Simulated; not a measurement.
**Charge state −2 of C_O in MgO (Fm-3m)**

How does the lattice of MgO (Fm-3m) respond to C_O at charge −2, and which states lie at the filling edge? The model is a cell of 54 host atoms with 1 O taken out and 1 C put in.

Main program and level: unnamed code; plane-wave PAW DFT, r2SCAN; relaxation and single points of a defect supercell at fixed charge in a uniform background.

## 1. The structure

The cell holds 54 atoms: 27 Mg, 26 O and 1 C. Cell: a = 8.925 Å, b = 8.925 Å, c = 8.925 Å, α = 60.0°, β = 60.0°, γ = 60.0°. It derives from MgO (space group Fm-3m). Nearest the centre at fractional (0.500, 0.500, 0.500): C28 at 0.00 Å, Mg51 at 2.10 Å, Mg47 at 2.10 Å, Mg35 at 2.10 Å, Mg45 at 2.10 Å, Mg29 at 2.10 Å, Mg33 at 2.10 Å, O30 at 2.98 Å. The cell carries charge −2.

As a file:

```xyz
54
Lattice="0.0000 6.3112 6.3112 6.3112 0.0000 6.3112 6.3112 6.3112 0.0000" Properties=species:S:1:pos:R:3 pbc="T T T"
Mg    0.0000    0.0000    0.0000
O     2.1037    2.1037    2.1037
Mg    2.1037    2.1037    0.0000
O     4.2075    4.2075    2.1037
Mg    4.2075    4.2075    0.0000
O     6.3112    6.3112    2.1037
Mg    2.1037    0.0000    2.1037
O     4.2075    2.1037    4.2075
Mg    4.2075    2.1037    2.1037
O     6.3112    4.2075    4.2075
Mg    6.3112    4.2075    2.1037
O     8.4150    6.3112    4.2075
Mg    4.2075    0.0000    4.2075
O     6.3112    2.1037    6.3112
Mg    6.3112    2.1037    4.2075
O     8.4150    4.2075    6.3112
Mg    8.4150    4.2075    4.2075
O    10.5187    6.3112    6.3112
Mg    0.0000    2.1037    2.1037
O     2.1037    4.2075    4.2075
Mg    2.1037    4.2075    2.1037
O     4.2075    6.3112    4.2075
Mg    4.2075    6.3112    2.1037
O     6.3112    8.4150    4.2075
Mg    2.1037    2.1037    4.2075
O     4.2075    4.2075    6.3112
Mg    4.2075    4.2075    4.2075
C     6.3112    6.3112    6.3112
Mg    6.3112    6.3112    4.2075
O     8.4150    8.4150    6.3112
Mg    4.2075    2.1037    6.3112
O     6.3112    4.2075    8.4150
Mg    6.3112    4.2075    6.3112
O     8.4150    6.3112    8.4150
Mg    8.4150    6.3112    6.3112
O    10.5187    8.4150    8.4150
Mg    0.0000    4.2075    4.2075
O     2.1037    6.3112    6.3112
Mg    2.1037    6.3112    4.2075
O     4.2075    8.4150    6.3112
Mg    4.2075    8.4150    4.2075
O     6.3112   10.5187    6.3112
Mg    2.1037    4.2075    6.3112
O     4.2075    6.3112    8.4150
Mg    4.2075    6.3112    6.3112
O     6.3112    8.4150    8.4150
Mg    6.3112    8.4150    6.3112
O     8.4150   10.5187    8.4150
Mg    4.2075    4.2075    8.4150
O     6.3112    6.3112   10.5187
Mg    6.3112    6.3112    8.4150
O     8.4150    8.4150   10.5187
Mg    8.4150    8.4150    8.4150
O    10.5187   10.5187   10.5187
```

The host's dielectric constants go in as inputs: 3.24 for the electrons alone, 10.37 with the ions, from a response run on this crystal (DFPT, PBEsol) at that run's own cell.

The cell's shortest repeat is 8.9 Å.

## 2. Relaxation, r2SCAN

Random displacements of about 0.05 Å break the site symmetry at the start, so that the relaxation can reach a distorted minimum if there is one. Forces are taken at one point at (¼, ¼, ¼). The cell holds 2 electrons more than the neutral one, with a uniform background that keeps it neutral on the whole.

The input, qm2.relax/input.yaml:

```yaml
crystal:
  lattice:
    - [0.0, 2.10374764, 2.10374764]
    - [2.10374764, 0.0, 2.10374764]
    - [2.10374764, 2.10374764, 0.0]
  atoms:
    - { symbol: Mg, position: [0.0, 0.0, 0.0] }
    - { symbol: O, position: [0.5, 0.5, 0.5] }
  supercell: [3, 3, 3]
  defects: [{ substitution: { at: 27, symbol: C } }]
total_charge: -2
basis:
  ecutwfc: 500
  xc_grid: 2
hamiltonian:
  xc: r2scan
  pseudopotentials: { kind: paw, paw: { folder: soft_1 } }
kpoints:
  mp_grid: { grid: [1, 1, 1], shift: [0.25, 0.25, 0.25] }
scf:
  occupations: { method: fixed }
  max_iter: 80
output:
  forces: true
  charged_corrections: { epsilon: 3.24, static_epsilon: 10.37 }
relax:
  f_tol: 0.02
  max_steps: 80
  random_displacement: { amplitude: 0.05, seed: 6729 }
checkpoint:
  write: "../qm2.relax.run"
  compress: false
  write_wavefunctions: true
  write_every: 100000
```

Command:

```sh
$ dft run input.yaml --threads 4 --pin off --max-ram 15073MiB --backend cpu --events-out ev --progress --plain --runs-dir out
```

Numbers of over 12 decimals in the logs are rounded to 6 here.

Output:

```text
[... repeated set-up lines and file paths are left out, and long positions are rounded to six places ...]
Engine: dft, aarch64-unknown-linux-gnu
Pseudopotentials: kind: paw
Pseudopotential: Mg, paw, valence charge 10, recommended cutoff 500 eV (meta_gga), soft_1/Mg.paw
Pseudopotential: O, paw, valence charge 6, recommended cutoff 500 eV (meta_gga), soft_1/O.paw
Pseudopotential: C, paw, valence charge 4, recommended cutoff 500 eV (meta_gga), soft_1/C.paw
Functional definition: r2SCAN
  parameter k0 = 0.174
  parameter k1 = 0.065
  parameter a1 = 4.9479
  exchange = r2scan_x(k0 = k0, k1 = k1, a1 = a1)
  correlation = r2scan_c
Crystal: 54 atoms, lattice volume = 502.776 Å³
Basis set: ecut = 500 eV, 12675 PW (Γ), exchange–correlation on 144×144×144 points (8 copies of the dense FFT grid, shifted against one another)
Bands: 270, of which v1, the nominal top of the filled ones, is band 216 counted from 1 (215 counted from 0)
Symmetry: 1 space group operations
k-points: 1
Non-local potential: Mg, projectors of the file, l = 0: 3, l = 1: 2, l = 2: 1
Non-local potential: O, projectors of the file, l = 0: 2, l = 1: 2, l = 2: 1
Non-local potential: C, projectors of the file, l = 0: 2, l = 1: 2, l = 2: 1
PAW form: soft (Blöchl's): semilocal exchange-correlation on the pseudo side does not see the compensation charge
PAW frozen core: Mg, regenerated for the run's functional (the file was generated under x = pbe(κ = 0.804, μ = 0.219515), c = pbe(β = 0.066725))
PAW frozen core: O, regenerated for the run's functional (the file was generated under x = pbe(κ = 0.804, μ = 0.219515), c = pbe(β = 0.066725))
PAW frozen core: C, regenerated for the run's functional (the file was generated under x = pbe(κ = 0.804, μ = 0.219515), c = pbe(β = 0.066725))
PAW one-centre angular grid: Mg, 302 points (default); XC on 224 Gauss nodes
PAW one-centre angular grid: O, 302 points (default); XC on 160 Gauss nodes
PAW one-centre angular grid: C, 302 points (default); XC on 219 of its mesh's 2255 points in the sphere
Initial density: superposition of atomic densities (chi_scale 0.1, normalization cell, long waves kept (reshape's long-wave potential 0.25 eV rms))
Initial wavefunctions: pseudopotential atomic-orbital guess
Functional: x = r2scan, c = r2scan; τ floored in thin density (d = 2e-4 eV/Å³)
SCF iter   1: F=—  HF=-67105.454731 eV  |F-HF|=—  |Δ(HF+E_count)|=         —  Δρ=8.43e-2  dr2=4.87e1  dr2_τ=3.06e0  ethr=3.10e-3  ⟨swp⟩=6.0  Hψ=778  notcnv=0  defer=52
preconditioner: auto → Resta (q_TF=auto, 2.660 Å⁻¹)  ε∞=3.0  [insulator: Δε(μ)=5.361 eV  Ē_g=17.048 eV  n_scr=168 (ndim 8)  ℏωp=24.3 eV  f_vac=0.000  ε∞_Penn≈3.0]
SCF iter   2: F=—  HF=-67103.327362 eV  |F-HF|=—  |Δ(HF+E_count)|=    2.13e0  Δρ=3.85e-2  dr2=9.61e0  dr2_τ=6.05e-1  ethr=3.10e-3  ⟨swp⟩=3.0  Hψ=490  notcnv=0  defer=52
SCF iter   3: F=—  HF=-67104.814202 eV  |F-HF|=—  |Δ(HF+E_count)|=    1.49e0  Δρ=1.52e-2  dr2=8.28e-1  dr2_τ=9.72e-2  ethr=2.22e-3  ⟨swp⟩=3.0  Hψ=458  notcnv=0  defer=52
SCF iter   4: F=—  HF=-67105.115280 eV  |F-HF|=—  |Δ(HF+E_count)|=   3.01e-1  Δρ=5.40e-3  dr2=1.37e-1  dr2_τ=1.64e-2  ethr=1.92e-4  ⟨swp⟩=3.0  Hψ=373  notcnv=0  defer=52
SCF iter   5: F=—  HF=-67105.101373 eV  |F-HF|=—  |Δ(HF+E_count)|=   1.39e-2  Δρ=1.17e-3  dr2=5.08e-3  dr2_τ=4.94e-4  ethr=3.18e-5  ⟨swp⟩=2.0  Hψ=393  notcnv=0  defer=52
SCF iter   6: F=—  HF=-67105.105189 eV  |F-HF|=—  |Δ(HF+E_count)|=   3.82e-3  Δρ=3.86e-4  dr2=5.74e-4  dr2_τ=5.97e-5  ethr=1.18e-6  ⟨swp⟩=2.0  Hψ=351  notcnv=0  defer=52
SCF iter   7: F=—  HF=-67105.105190 eV  |F-HF|=—  |Δ(HF+E_count)|=   1.06e-6  Δρ=1.18e-4  dr2=4.39e-5  dr2_τ=6.29e-6  ethr=1.33e-7  ⟨swp⟩=2.0  Hψ=333  notcnv=0  defer=52
SCF iter   8: F=-67105.105206 eV  HF=-67105.105205 eV  |F-HF|=5.39e-7  |Δ(HF+E_count)|=   1.55e-5  Δρ=2.74e-5  dr2=2.91e-6  dr2_τ=2.90e-7  ethr=2.31e-9  ⟨swp⟩=4.0  Hψ=832  notcnv=0
SCF 1 converged in 8 iterations: F = -67105.105206 eV  dr2 = 2.91e-6
  greatest PAW one-centre occupation: 1.000 electrons in one spin orbital (limit 2), on the Mg atom at site 26 (counted from 0), in its partial waves of l = 0
relax step   1: F+E_penalty+E_count = -67105.10520597 eV  Δ(F+E_penalty+E_count) = +0.000e0 eV  max|allowed force component| = 2.292e0 eV/Å  Δτ_max = 0.0000 Å  (8 SCF iters, dr2 threshold 1.00e-5 eV, accepted)
[... the SCF cycles and remarks between the steps are left out from here to the last step ...]
relax step   2: F+E_penalty+E_count = -67106.86333047 eV  Δ(F+E_penalty+E_count) = -1.758e0 eV  max|allowed force component| = 8.694e-1 eV/Å  Δτ_max = 0.0866 Å  (6 SCF iters, dr2 threshold 1.00e-4 eV, accepted)
relax step   3: F+E_penalty+E_count = -67107.35335985 eV  Δ(F+E_penalty+E_count) = -4.900e-1 eV  max|allowed force component| = 8.387e-2 eV/Å  Δτ_max = 0.0575 Å  (6 SCF iters, dr2 threshold 4.72e-5 eV, accepted)
relax step   4: F+E_penalty+E_count = -67107.35540766 eV  Δ(F+E_penalty+E_count) = -2.048e-3 eV  max|allowed force component| = 1.008e-2 eV/Å  Δτ_max = 0.0058 Å  (5 SCF iters, dr2 threshold 4.40e-7 eV, accepted)
iter 1 solved again at ethr=4.54e-11 eV; its pass at ethr=3.10e-3 eV (dr2=1.96e-7 eV) is discarded
SCF iter   1: F=—  HF=-67107.355408 eV  |F-HF|=—  |Δ(HF+E_count)|=         —  Δρ=8.23e-6  dr2=1.96e-7  dr2_τ=2.63e-8  ethr=4.54e-11  ⟨swp⟩=1.0  Hψ=656  notcnv=0  defer=46
SCF iter   2: F=-67107.355408 eV  HF=-67107.355408 eV  |F-HF|=4.38e-8  |Δ(HF+E_count)|=   5.79e-8  Δρ=4.43e-6  dr2=5.81e-8  dr2_τ=5.92e-9  ethr=2.31e-11  ⟨swp⟩=2.0  Hψ=794  notcnv=0
SCF 5 converged in 2 iterations: F = -67107.355408 eV  dr2 = 5.81e-8
relax step   5: F+E_penalty+E_count = -67107.35540771 eV  Δ(F+E_penalty+E_count) = -4.478e-8 eV  max|allowed force component| = 1.005e-2 eV/Å  Δτ_max = 0.0000 Å  (2 SCF iters, accepted)
NSCF: frozen V_eff on 1 k-points
the band table was solved once a step of the walk had ended and its energy, with any forces and stress, was formed, with the checks that follow a solve (1122 applications of the Hamiltonian). They found nothing against the state; [...]
iter 1 solved again at ethr=1.34e-11 eV; its pass at ethr=3.10e-3 eV (dr2=5.81e-8 eV) is discarded
SCF iter   1: F=—  HF=-67107.355408 eV  |F-HF|=—  |Δ(HF+E_count)|=         —  Δρ=4.43e-6  dr2=5.81e-8  dr2_τ=5.93e-9  ethr=1.34e-11  ⟨swp⟩=1.0  Hψ=751  notcnv=0
SCF iter   2: F=-67107.355408 eV  HF=-67107.355408 eV  |F-HF|=1.79e-8  |Δ(HF+E_count)|=   3.05e-8  Δρ=2.71e-6  dr2=2.37e-8  dr2_τ=1.81e-9  ethr=1.34e-11  ⟨swp⟩=3.0  Hψ=548  notcnv=0
SCF 6 converged in 2 iterations: F = -67107.355408 eV  dr2 = 2.37e-8
NSCF: frozen V_eff on 1 k-points
the band table was solved once a step of the walk had ended and its energy, with any forces and stress, was formed, with the checks that follow a solve (779 applications of the Hamiltonian). They found nothing against the state; [...]
SCF converged after 2 iterations
Free energy (F): -67107.355408 eV
Harris-Foulkes:  -67107.355408 eV  (|F-HF|=1.79e-8)
Internal energy: -67107.355408 eV  (E = F + TS)
E sigma→0 (E₀):  -67107.355408 eV
Fermi energy:    11.201495 eV
--- Per-component energies (eV) ---
  E_band       = -8405.319761
  E_kinetic    = 6558.335671
  E_local      = -45619.497992  (includes V_loc(G=0)·N_el)
  E_nonlocal   = 6637.622152
  E_hartree    = 15172.494055
  E_xc         = -2661.646118
  E_vxc        = -3829.809797  (∫ρ·V_xc dr)
  E_paw        = -12603.639563  (= ΣΔE_a)
  E_vpaw       = -2739.784053  (= ΣTr[D̂ρ^β])
  E_aug_tail   = 0.007505  (compensation charges beyond the density's cutoff)
  E_vtau       = 242.819035  (kinetic-family band-sum trace: ∫τ·v_τ [+ j·A + Jᵃ·Aᵃ] dr)
  E_ewald      = -34589.468256
  E_core_change = -1.562861  (= ΣΔE_core)
  E_smearing   = -0.000000  (= −TS)
  E_closure    = 0.000000  (closes the sum)
  E_deformation_potential = -36.770414  (in the stress; not in F)
  Σ components = -67107.355408   (vs F -67107.355408, Δ=0.00e0)
--- Forces (eV/Å), atoms counted from 1 ---
  atom   1  Mg    -0.00117051    -0.00071394    -0.00128401
  atom   2  O     -0.00251621    -0.00182285    -0.00430335
  [... 9 atoms left out ...]
  atom  12  O     -0.00148387    -0.00342187    -0.00253505
  [... 15 atoms left out ...]
  atom  28  C      0.00083287     0.00331087    -0.00024819
  atom  29  Mg    -0.00088418     0.00592330    -0.00644704
  atom  30  O      0.00301055     0.00525110     0.00324584
  [... 1 atom left out ...]
  atom  32  O      0.00059085    -0.00625091     0.00519396
  atom  33  Mg    -0.00180401    -0.00510730    -0.00133654
  [... 1 atom left out ...]
  atom  35  Mg     0.01012596     0.00012774     0.00281447
  [... 9 atoms left out ...]
  atom  45  Mg    -0.00579793    -0.00164865    -0.00611383
  [... 1 atom left out ...]
  atom  47  Mg     0.00454575     0.00832789    -0.00113466
  [... 3 atoms left out ...]
  atom  51  Mg     0.00108340    -0.00250993     0.00907638
  [... 3 atoms left out ...]
  max |Σ_I F_I| component: 7.56e-3 eV/Å
--- Charged-cell corrections in eV (Makov–Payne, q = -2.000 e, ε = 10.370) ---
  F (periodic)     = -67107.355408  (uncorrected; the corrections below are reported, never added to it)
  E_corr1          = +1.008752  (monopole, q²α_M/2εL)
  F Makov-Payne    = -67106.346656  (F + E_corr1; no measured alignment; for a localised charge, not one spread in a band: unchecked)
  no potential alignment in this run, which stands beside a crystal: run the host's input off dft write-host-input, and read the two finished runs by dft place-levels (neither reads a slab, a wire or a sheet, whose cell leaves a vacuum)
--- Band table (eV) ---
  k-point 0: bands = ["-67.6412", "-67.5158", "-67.5141", "-67.5139", [... 262 left out ...] "21.2549", "21.2862", "21.3766", "21.4318"]
--- Relaxed structure (5 steps of the walk, 5 accepted, 0 SCFs on fresh bases) ---
  F+E_penalty+E_count = -67107.35540771 eV   max|allowed force component| = 1.005e-2 eV/Å
  atoms:
    - { symbol: Mg, position: [-0.000214, -0.000106, 0.000316] }
    - { symbol: O, position: [0.166503, 0.166573, 0.166972] }
    [... 9 atoms left out ...]
    - { symbol: O, position: [0.157165, 0.499919, 0.842927] }
    [... 15 atoms left out ...]
    - { symbol: C, position: [0.499774, 0.499900, 0.500236] }
    - { symbol: Mg, position: [0.337720, 0.337967, 0.662459] }
    - { symbol: O, position: [0.499725, 0.499841, 0.842809] }
    [... 1 atom left out ...]
    - { symbol: O, position: [0.499798, 0.842455, 0.157704] }
    - { symbol: Mg, position: [0.337773, 0.662195, 0.338249] }
    [... 1 atom left out ...]
    - { symbol: Mg, position: [0.337533, 0.661826, 0.662293] }
    [... 9 atoms left out ...]
    - { symbol: Mg, position: [0.662133, 0.337926, 0.338212] }
    [... 1 atom left out ...]
    - { symbol: Mg, position: [0.661806, 0.337633, 0.662212] }
    [... 3 atoms left out ...]
    - { symbol: Mg, position: [0.661823, 0.661843, 0.338059] }
    [... 3 atoms left out ...]
```

Run time: 65 s. Hardware: 4 threads of Arm Neoverse V1, shared host; peak memory 1.5 GiB; 3.9 min of CPU time.

The steps of the relaxation:

| step | energy less that of the first step (eV) | largest force component (eV/Å) |
| --- | --- | --- |
| 1 | 0.0000 | 2.2923 |
| 2 | -1.7581 | 0.8694 |
| 3 | -2.2482 | 0.0839 |
| 4 | -2.2502 | 0.0101 |
| 5 | -2.2502 | 0.0100 |

The atoms that moved most (Å, from the sites as typed, ahead of the random displacement, the mean shift of all atoms taken out):

```csv
atom,dx,dy,dz,length
O12,0.059,0.000,-0.058,0.083
O16,0.059,-0.058,0.000,0.083
O44,-0.059,0.000,0.058,0.083
O40,-0.058,0.059,0.000,0.083
O24,0.000,0.058,-0.058,0.083
O32,0.000,-0.058,0.058,0.082
O26,-0.058,-0.058,0.000,0.082
O22,-0.058,0.000,-0.058,0.082
```

The largest force component ends at 0.0101 eV/Å, within the tolerance of 0.02 eV/Å. The energy fell by 2.25 eV, counted from the randomly displaced start.

Neighbours of C28 at the end:

```csv
atom,distance (Å)
Mg35,2.045
Mg29,2.045
Mg33,2.045
Mg51,2.045
Mg45,2.045
Mg47,2.045
O26,3.056
O10,3.057
O22,3.057
O34,3.057
O30,3.057
O46,3.057
O32,3.057
O44,3.058
O16,3.058
O40,3.058
```

[end of part 1 of 2]

[Logs are printed without paths, hosts, clocks, repeated set-up lines and the standing remarks that a program may print on its own settings, such as how far it seeks lower states.]

[Hosts, paths, dates, database ids (printed as entryN), source tags and the programs' standing remarks are cut or masked in the printed files.]

[A defect's name tells the site on which it was built; relaxed atoms can leave that site.]

[For some hosts the program warned that the k-mesh of the response run may be too coarse for force constants and the static dielectric constant; such warnings are not shown here.]
